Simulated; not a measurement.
## Cost against accuracy in the optics of TlS4Br (model structure)

Aim: to see which settings the spectrum of TlS4Br (model structure) depends on, and what each costs. The structure is a model built here, which may or may not match a known phase. It was built so: All Cl replaced by Br and O replaced by S in the F-43m structure of TlClO4. The cell given below was relaxed beforehand with the program.

Main program and level: unnamed code; DFT, PBE, plane-wave PAW, default files, scalar-relativistic, independent-particle optical response without local fields.

## (1) Starting point

It takes space group F-43m (No. 216, cubic). The conventional cell has a = 9.592 Å, b = 9.592 Å, c = 9.592 Å, α = 90.00°, β = 90.00°, γ = 90.00°. Tl has 12 S at 3.92 Å nearest. Nearest to Br lie 4 S at 2.60 Å. S has 3 S at 2.53 Å and 1 Br at 2.60 Å nearest. All Cl replaced by Br and O replaced by S in the F-43m structure of TlClO4. Farther neighbours and most contacts between anions are not listed.

## (2) Spectrum

The spectrum is a sum over vertical transitions between filled and empty bands at the fixed density, so many empty bands are needed.

input.yaml

```yaml
crystal:
  lattice:
    - [0.0, 4.7961115415, 4.7961115415]
    - [4.7961115415, 0.0, 4.7961115415]
    - [4.7961115415, 4.7961115415, 0.0]
  atoms:
    - { symbol: Tl, position: [0.5, 0.5, 0.5] }
    - { symbol: Br, position: [0.0, 0.0, 0.0] }
    - { symbol: S, position: [0.4696934874, 0.8434355042, 0.8434355042] }
    - { symbol: S, position: [0.8434355042, 0.8434355042, 0.8434355042] }
    - { symbol: S, position: [0.8434355042, 0.8434355042, 0.4696934874] }
    - { symbol: S, position: [0.8434355042, 0.4696934874, 0.8434355042] }
kpoints:
  mp_grid: { grid: [6, 6, 6] }
scf:
  occupations: { method: fermi_dirac, width: 0.1 }
hamiltonian:
  xc: pbe
  pseudopotentials: { kind: paw }
output:
  optics:
    e_range: [0, 25]
    de: 0.05
    sigma: 0.1
    drude_damping: 0.2
    nscf_kmesh: { grid: [6, 6, 6] }
    bands: auto
```

On the command line:

```sh
$ dft run input.yaml --threads 2 --pin off --max-ram 5120MiB --backend cpu --events-out ev --progress --plain --runs-dir out
```

Numbers of over 12 decimals in the logs are rounded to 6 here.

Output:

```text
[...]
Crystal: 6 atoms, lattice volume = 220.647 Å³
Basis set: ecut = 420 eV, 4285 PW (Γ)
Bands: 28, of which v1, the nominal top of the filled ones, is band 22 counted from 1 (21 counted from 0)
[...]
Space group: F-43m (ITA 216), of the structure as read, at distance tolerance 6.0e-5 Å
k-points: 16 of 216 (time reversal used)
[...]
SCF 1 converged in 10 iterations: F = -17831.416777 eV  dr2 = 3.80e-12
[...]
SCF converged after 10 iterations
Free energy (F): -17831.416777 eV
[...]
Fermi energy:    2.721201 eV
[...]
(head of the table of spectra)
# intraband_term = drude
# n_periodic_directions = 3
# eps1_interband_at_0(xx yy zz xy xz yz) = 123.103505 123.103505 123.103505 -0.000000 -0.000000 0.000000
# eps1_interband_at_0_completed(xx yy zz) = 123.119055 123.119055 123.119055
# k_sum = mesh_cells
# eps2_relative_error = 0.0015
# drude_weight_relative_error = 0.0122
# eps1_interband_at_0_relative_error = 0.0094
# f_sum_interband_n_eff(xx yy zz) = 39.481673 39.481673 39.481673
# f_sum_interband_n_eff_momentum_only(xx yy zz) = 41.707797 41.707797 41.707797
# fermi_ev = 2.721390
# fermi_mp_grid = 6 6 6
# fermi_mp_shift = 0 0 0
# occupation_method = fermi_dirac
# smearing_width_ev = 1e-1
# drude_damping_ev = 2e-1
# drude_plasma_energy_squared_ev2(xx yy zz xy xz yz) = 1.240988 1.240988 1.240988 -0.000000 0.000000 -0.000000
# drude_plasma_energy_ev(xx yy zz) = 1.113997 1.113997 1.113997
# f_sum_intraband_n_eff(xx yy zz) = 0.198587 0.198587 0.198587
# f_sum_n_eff(xx yy zz) = 39.680261 39.680261 39.680261 of n_electrons = 44.000000
```

The job ended after 2.1 min (2 threads of Arm Neoverse V1, shared host; peak memory 1.5 GiB; 4.2 min of CPU time).

This step gave:

| Property | Result |
| --- | --- |
| main peak of the optical conductivity above 1 eV, first axis | 3.499 eV |
| centre of weight of the strongest loss peak in the window | 16.83 eV |
| Drude plasma energy, first axis | 1.114 eV |
| bands summed | 138 |
| spectra valid up to | 32.36 eV |
| program's estimate of the k-sum error in Im epsilon | 0.15 % |
| electrons in the f-sum | 39.68 |

The Im ε, any direction has structure finer than the step of the table below, so its rows give means over 0.5 eV, whole bins alone (the curve runs from 0.3 to 25 eV). Peaks (eV: height): 0.70: 13.2, 1.55: 8.50, 2.40: 9.59, 3.50: 12.5, 8.05: 3.31.

The Im ε, any direction by photon energy; means over each step:

| photon energy (eV) | Im ε, any direction |
| --- | --- |
| 1.0 | 7.91 |
| 1.5 | 6.79 |
| 2.0 | 7.31 |
| 2.5 | 8.65 |
| 3.0 | 8.80 |
| 3.5 | 10.1 |
| 4.0 | 6.56 |
| 4.5 | 4.09 |
| 5.0 | 2.67 |
| 5.5 | 2.20 |
| 6.0 | 1.30 |
| 6.5 | 1.50 |
| 7.0 | 1.56 |
| 7.5 | 2.31 |
| 8.0 | 3.02 |
| 8.5 | 2.38 |
| 9.0 | 2.90 |
| 9.5 | 2.31 |
| 10.0 | 2.02 |
| 10.5 | 1.62 |
| 11.0 | 1.45 |
| 11.5 | 1.50 |
| 12.0 | 1.54 |
| 12.5 | 1.19 |
| 13.0 | 1.23 |
| 13.5 | 1.11 |
| 14.0 | 1.19 |
| 14.5 | 1.07 |
| 15.0 | 0.974 |
| 15.5 | 0.497 |
| 16.0 | 0.499 |
| 16.5 | 0.398 |
| 17.0 | 0.426 |
| 17.5 | 0.352 |
| 18.0 | 0.333 |
| 18.5 | 0.273 |
| 19.0 | 0.279 |
| 19.5 | 0.235 |
| 20.0 | 0.196 |
| 20.5 | 0.177 |
| 21.0 | 0.171 |
| 21.5 | 0.152 |
| 22.0 | 0.144 |
| 22.5 | 0.138 |
| 23.0 | 0.123 |
| 23.5 | 0.140 |
| 24.0 | 0.151 |
| 24.5 | 0.131 |

## (3) Carrier damping, 0.01 eV

The carriers' scattering rate is a typed number in the Drude term.

input.yaml, as its differences from that of step 2:

```diff
@@ -24,3 +24,3 @@
     sigma: 0.1
-    drude_damping: 0.2
+    drude_damping: 0.01
     nscf_kmesh: { grid: [6, 6, 6] }
```

Output:

```text
[...]
Crystal: 6 atoms, lattice volume = 220.647 Å³
Basis set: ecut = 420 eV, 4285 PW (Γ)
Bands: 28, of which v1, the nominal top of the filled ones, is band 22 counted from 1 (21 counted from 0)
[...]
k-points: 16 of 216 (time reversal used)
[...]
SCF 1 converged in 10 iterations: F = -17831.416777 eV  dr2 = 3.80e-12
[...]
SCF converged after 10 iterations
Free energy (F): -17831.416777 eV
[...]
Fermi energy:    2.721201 eV
[...]
(head of the table of spectra)
# intraband_term = drude
# n_periodic_directions = 3
[...]
# eps1_interband_at_0_completed(xx yy zz) = 123.119055 123.119055 123.119055
# k_sum = mesh_cells
# eps2_relative_error = 0.0015
# drude_weight_relative_error = 0.0122
# eps1_interband_at_0_relative_error = 0.0094
# f_sum_interband_n_eff(xx yy zz) = 39.481673 39.481673 39.481673
# f_sum_interband_n_eff_momentum_only(xx yy zz) = 41.707797 41.707797 41.707797
# fermi_ev = 2.721390
# fermi_mp_grid = 6 6 6
# fermi_mp_shift = 0 0 0
# occupation_method = fermi_dirac
# smearing_width_ev = 1e-1
# drude_damping_ev = 1e-2
[...]
# drude_plasma_energy_ev(xx yy zz) = 1.113997 1.113997 1.113997
# f_sum_intraband_n_eff(xx yy zz) = 0.198587 0.198587 0.198587
# f_sum_n_eff(xx yy zz) = 39.680261 39.680261 39.680261 of n_electrons = 44.000000
```

Run time: 2.2 min. Hardware: 2 threads; peak memory 1.5 GiB; 4.4 min of CPU time.

The Im ε has structure finer than the step of the table below, so its rows give means over 0.5 eV, whole bins alone (the curve runs from 0.3 to 25 eV). Peaks (eV: height): base run 0.70: 13.2, 1.55: 8.50, 2.40: 9.59, 3.50: 12.5, 8.05: 3.31; carrier damping, 0.01 eV 0.70: 12.6, 1.55: 8.44, 2.40: 9.57, 3.50: 12.5, 8.05: 3.31.

The runs together. Im ε against photon energy; means over each step:

| photon energy (eV) | base run | carrier damping, 0.01 eV |
| --- | --- | --- |
| 1.0 | 7.91 | 7.65 |
| 1.5 | 6.79 | 6.72 |
| 2.0 | 7.31 | 7.28 |
| 2.5 | 8.65 | 8.63 |
| 3.0 | 8.80 | 8.79 |
| 3.5 | 10.1 | 10.1 |
| 4.0 | 6.56 | 6.55 |
| 4.5 | 4.09 | 4.09 |
| 5.0 | 2.67 | 2.67 |
| 5.5 | 2.20 | 2.20 |
| 6.0 | 1.30 | 1.30 |
| 6.5 | 1.50 | 1.49 |
| 7.0 | 1.56 | 1.56 |
| 7.5 | 2.31 | 2.31 |
| 8.0 | 3.02 | 3.02 |
| 8.5 | 2.38 | 2.38 |
| 9.0 | 2.90 | 2.90 |
| 9.5 | 2.31 | 2.31 |
| 10.0 | 2.02 | 2.02 |
| 10.5 | 1.62 | 1.62 |
| 11.0 | 1.45 | 1.45 |
| 11.5 | 1.50 | 1.50 |
| 12.0 | 1.54 | 1.54 |
| 12.5 | 1.19 | 1.19 |
| 13.0 | 1.23 | 1.23 |
| 13.5 | 1.11 | 1.11 |
| 14.0 | 1.19 | 1.19 |
| 14.5 | 1.07 | 1.07 |
| 15.0 | 0.974 | 0.974 |
| 15.5 | 0.497 | 0.497 |
| 16.0 | 0.499 | 0.499 |
| 16.5 | 0.398 | 0.398 |
| 17.0 | 0.426 | 0.426 |
| 17.5 | 0.352 | 0.351 |
| 18.0 | 0.333 | 0.333 |
| 18.5 | 0.273 | 0.273 |
| 19.0 | 0.279 | 0.279 |
| 19.5 | 0.235 | 0.235 |
| 20.0 | 0.196 | 0.196 |
| 20.5 | 0.177 | 0.177 |
| 21.0 | 0.171 | 0.171 |
| 21.5 | 0.152 | 0.152 |
| 22.0 | 0.144 | 0.144 |
| 22.5 | 0.138 | 0.138 |
| 23.0 | 0.123 | 0.123 |
| 23.5 | 0.140 | 0.140 |
| 24.0 | 0.151 | 0.151 |
| 24.5 | 0.131 | 0.131 |

The conductivity's main peak above 1 eV stays at 3.50 eV, the Drude plasma energy along the first axis stays at 1.11 eV and the centre of weight of the strongest loss peak stays at 16.8 eV, at about the same cost.

## (4) Strain, z -3.0 %

Deforming the cell changes overlaps and with them gaps and oscillator strengths.

input.yaml, as its differences from that of step 3:

```diff
@@ -2,4 +2,4 @@
   lattice:
-    - [0.0, 4.7961115415, 4.7961115415]
-    - [4.7961115415, 0.0, 4.7961115415]
+    - [0.0, 4.7961115415, 4.6522281952]
+    - [4.7961115415, 0.0, 4.6522281952]
     - [4.7961115415, 4.7961115415, 0.0]
@@ -24,3 +24,3 @@
     sigma: 0.1
-    drude_damping: 0.01
+    drude_damping: 0.2
     nscf_kmesh: { grid: [6, 6, 6] }
```

Output:

```text
[...]
Crystal: 6 atoms, lattice volume = 214.027 Å³
Basis set: ecut = 420 eV, 4179 PW (Γ)
Bands: 28, of which v1, the nominal top of the filled ones, is band 22 counted from 1 (21 counted from 0)
[...]
k-points: 30 of 216 (time reversal used)
[...]
SCF 1 converged in 11 iterations: F = -17831.407069 eV  dr2 = 1.33e-12
[...]
SCF converged after 11 iterations
Free energy (F): -17831.407069 eV
[...]
Fermi energy:    2.981968 eV
[...]
(head of the table of spectra)
# intraband_term = drude
# n_periodic_directions = 3
[...]
# eps1_interband_at_0_completed(xx yy zz) = 131.588154 131.588154 139.729938
# k_sum = mesh_cells
# eps2_relative_error = 0.0004
# drude_weight_relative_error = 0.0042
# eps1_interband_at_0_relative_error = 0.0037
# f_sum_interband_n_eff(xx yy zz) = 39.066928 39.066928 39.040587
# f_sum_interband_n_eff_momentum_only(xx yy zz) = 41.454459 41.454459 41.424341
# fermi_ev = 2.982221
# fermi_mp_grid = 6 6 6
# fermi_mp_shift = 0 0 0
# occupation_method = fermi_dirac
# smearing_width_ev = 1e-1
# drude_damping_ev = 2e-1
[...]
# drude_plasma_energy_ev(xx yy zz) = 1.209231 1.209231 1.240470
# f_sum_intraband_n_eff(xx yy zz) = 0.226973 0.226973 0.238851
# f_sum_n_eff(xx yy zz) = 39.293901 39.293901 39.279438 of n_electrons = 44.000000
```

The job ended after 7.2 min (2 threads; peak memory 1.8 GiB; 14 min of CPU time).

Numbers from this step:

- main peak of the optical conductivity above 1 eV, first axis: 3.586 eV
- centre of weight of the strongest loss peak in the window: 16.93 eV
- Drude plasma energy, first axis: 1.209 eV
- bands summed: 130
- spectra valid up to: 31.27 eV
- program's estimate of the k-sum error in Im epsilon: 0.04 %
- electrons in the f-sum: 39.29

The atoms keep their fractional positions in the strained cell; they aren't relaxed.

The conductivity's main peak above 1 eV goes from 3.50 to 3.59 eV, the Drude plasma energy along the first axis goes from 1.11 to 1.21 eV and the centre of weight of the strongest loss peak goes from 16.8 to 16.9 eV, at 3.4 times the base run's time.

## (5) Spin-orbit coupling

Does spin-orbit coupling matter here? It needs spinor wave functions, so it costs several times more.

This step: DFT, PBE, plane-wave PAW, default files, with spin-orbit coupling, independent-particle optical response without local fields.

input.yaml, as its differences from that of step 4:

```diff
@@ -2,4 +2,4 @@
   lattice:
-    - [0.0, 4.7961115415, 4.6522281952]
-    - [4.7961115415, 0.0, 4.6522281952]
+    - [0.0, 4.7961115415, 4.7961115415]
+    - [4.7961115415, 0.0, 4.7961115415]
     - [4.7961115415, 4.7961115415, 0.0]
@@ -18,6 +18,9 @@
   xc: pbe
-  pseudopotentials: { kind: paw }
+  pseudopotentials: { kind: paw_fr }
+magnetization:
+  noncollinear: true
+  spin_orbit: true
 output:
   optics:
-    e_range: [0, 25]
+    e_range: [0, 15]
     de: 0.05
@@ -26,2 +29,2 @@
     nscf_kmesh: { grid: [6, 6, 6] }
-    bands: auto
+    bands: { spectra_wanted_up_to: 15 }
```

Output:

```text
[...]
Crystal: 6 atoms, lattice volume = 220.647 Å³
Basis set: ecut = 420 eV, 4285 PW (Γ)
Bands: 56, of which v1, the nominal top of the filled ones, is band 44 counted from 1 (43 counted from 0)
[...]
k-points: 16 of 216 (time reversal used)
[...]
SCF 1 converged in 12 iterations: F = -17867.461000 eV  dr2 = 3.04e-12
[...]
SCF converged after 12 iterations
Magnetization: |M| = 0.0000 μB,  M = (+0.0000, +0.0000, +0.0000) μB
[...]
Free energy (F): -17867.461000 eV
[...]
Fermi energy:    2.685975 eV
[...]
(head of the table of spectra)
# intraband_term = drude
# n_periodic_directions = 3
[...]
# eps1_interband_at_0_completed(xx yy zz) = 134.368155 134.368155 134.368155
# k_sum = mesh_cells
# eps2_relative_error = 0.0014
# drude_weight_relative_error = 0.0070
# eps1_interband_at_0_relative_error = 0.0063
# f_sum_interband_n_eff(xx yy zz) = 34.749946 34.749946 34.749946
# f_sum_interband_n_eff_momentum_only(xx yy zz) = 38.889953 38.889953 38.889953
# fermi_ev = 2.686178
# fermi_mp_grid = 6 6 6
# fermi_mp_shift = 0 0 0
# occupation_method = fermi_dirac
# smearing_width_ev = 1e-1
# drude_damping_ev = 2e-1
[...]
# drude_plasma_energy_ev(xx yy zz) = 1.043068 1.043068 1.043068
# f_sum_intraband_n_eff(xx yy zz) = 0.174104 0.174104 0.174104
# f_sum_n_eff(xx yy zz) = 34.924050 34.924050 34.924050 of n_electrons = 44.000000
```

The job ended after 15 min (2 threads; peak memory 3 GiB; 28 min of CPU time).

Numbers from this step:

- main peak of the optical conductivity above 1 eV, first axis: 3.435 eV
- Drude plasma energy, first axis: 1.043 eV
- bands summed: 186
- spectra valid up to: 23.02 eV
- program's estimate of the k-sum error in Im epsilon: 0.14 %
- electrons in the f-sum: 34.92

The runs together. Table of Im ε by photon energy; read off at these points:

| photon energy (eV) | base run | spin-orbit coupling |
| --- | --- | --- |
| 0.50 | 8.96 | 10.7 |
| 0.70 | 13.2 | 14.1 |
| 1.00 | 8.64 | 8.99 |
| 1.50 | 8.45 | 8.65 |
| 2.00 | 7.03 | 6.98 |
| 2.40 | 9.59 | 7.34 |
| 2.50 | 8.71 | 8.18 |
| 3.00 | 9.56 | 7.80 |
| 3.40 | 10.7 | 10.9 |
| 3.50 | 12.5 | 10.4 |
| 4.00 | 7.73 | 7.54 |
| 4.50 | 4.26 | 4.22 |
| 5.00 | 2.59 | 2.77 |
| 5.50 | 2.36 | 1.79 |
| 6.00 | 1.52 | 1.21 |
| 6.50 | 1.57 | 1.72 |
| 7.00 | 1.52 | 2.27 |
| 7.50 | 2.35 | 2.03 |
| 8.00 | 3.26 | 2.47 |
| 8.50 | 2.19 | 2.34 |
| 9.00 | 2.88 | 3.38 |
| 9.50 | 2.32 | 2.35 |
| 10.00 | 2.08 | 2.08 |
| 10.50 | 1.62 | 1.64 |
| 11.00 | 1.54 | 1.57 |
| 11.50 | 1.59 | 1.54 |
| 12.00 | 1.65 | 1.62 |
| 12.50 | 1.13 | 1.18 |
| 13.00 | 1.26 | 1.24 |
| 13.50 | 1.19 | 1.22 |
| 14.00 | 1.14 | 1.41 |
| 14.50 | 0.916 | 0.911 |
| 15.00 | 0.899 | 0.744 |
| 15.50 | 0.471 | - |
| 16.00 | 0.498 | - |
| 16.50 | 0.391 | - |
| 17.00 | 0.434 | - |
| 17.50 | 0.330 | - |
| 18.00 | 0.338 | - |
| 18.50 | 0.273 | - |
| 19.00 | 0.296 | - |
| 19.50 | 0.233 | - |
| 20.00 | 0.194 | - |
| 20.50 | 0.173 | - |
| 21.00 | 0.176 | - |
| 21.50 | 0.159 | - |
| 22.00 | 0.143 | - |
| 22.50 | 0.139 | - |
| 23.00 | 0.119 | - |
| 23.50 | 0.146 | - |
| 24.00 | 0.158 | - |
| 24.50 | 0.126 | - |
| 25.00 | 0.144 | - |

The conductivity's main peak above 1 eV goes from 3.50 to 3.44 eV and the Drude plasma energy along the first axis goes from 1.11 to 1.04 eV, at 7.1 times the base run's time.

(Part 1 of 2 ends here.)

[Logs are printed without paths, hosts, clocks, repeated set-up lines and the standing remarks that a program may print on its own settings, such as how far it seeks lower states.]

[Hosts, paths, dates, database ids (printed as entryN), source tags and the programs' standing remarks are cut or masked in the printed files.]
